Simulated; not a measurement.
Records of electronic-structure calculations.

## R-3 (COD entry) BaTiB2O6, displaced supercell (120 atoms): repeated cells from small to large

The cell holds 120 atoms: 12 Ba, 12 Ti, 24 B and 72 O. Cell: a = 10.041 Å, b = 10.085 Å, c = 16.384 Å, α = 90.0°, β = 90.0°, γ = 120.4°. It derives from BaTiB2O6 (R-3, COD entry), repeated 2×2×1. R-3 (COD entry) BaTiB2O6 (cell 5.021, 5.021, 16.38, 90, 90, 120), 2 x 2 x 1 conventional cells, xy shear strain -1 %; every coordinate displaced by a Gaussian of 0.03 A.

- method: Kohn-Sham DFT, PBE, PAW (set soft_2), plane waves (and 2 further levels or steps)
- program: unnamed code
- settings of one run: cutoff 420 eV, 3×3×2 k-mesh, Fermi-Dirac occupations, smearing width 0.05 eV, threads 32, outputs asked (dos, eigenvalues, forces, populations, stress), repeats 1×1×1, PAW set soft 2
- cost: 12 runs, 20 min in all on 1 × NVIDIA GB200 with 32 threads of Arm Neoverse V2, shared host (the runs of this entry)
- notes: Support functions take 2.8 times the time of plane waves at 120 atoms and 1.2 times at 1080, so no crossover is reached among the sizes that both ran; the two slopes would cross near 2000 atoms, a rough extrapolation. Between filled and empty levels lie 1.70 eV (on the run’s k-points); a semilocal functional tends to put such gaps too low. The geometry was built by rule, was displaced at random and isn’t relaxed at this level: its force components are 1.1 eV/Å r.m.s. No spin–orbit coupling is included, so levels derived from the heavy atoms are approximate.
- free energy per atom: -1217.8522 eV/atom
- density: 4.218 g/cm³
- pressure: 6.709 GPa
- r.m.s. force component: 1.109 eV/Å
- spacing of highest filled and lowest empty level: 1.7 eV
- wall time of the 12 DFT runs: 20 min

Repeating the cell at Γ samples more k-points: in plane waves the energy difference from the dense mesh goes from 15.2 meV/atom at 120 atoms to -0.009 at 1080, and the force difference from 28 to 0.056 meV/Å; the gap goes from 1.58 to 1.70 eV. With plane waves, the time grows as the 2.6 power of the atom count between the two largest sizes, 480 and 1080 atoms.

[Hosts, paths, dates, database ids (printed as entryN), source tags and the programs' standing remarks are cut or masked in the printed files.]
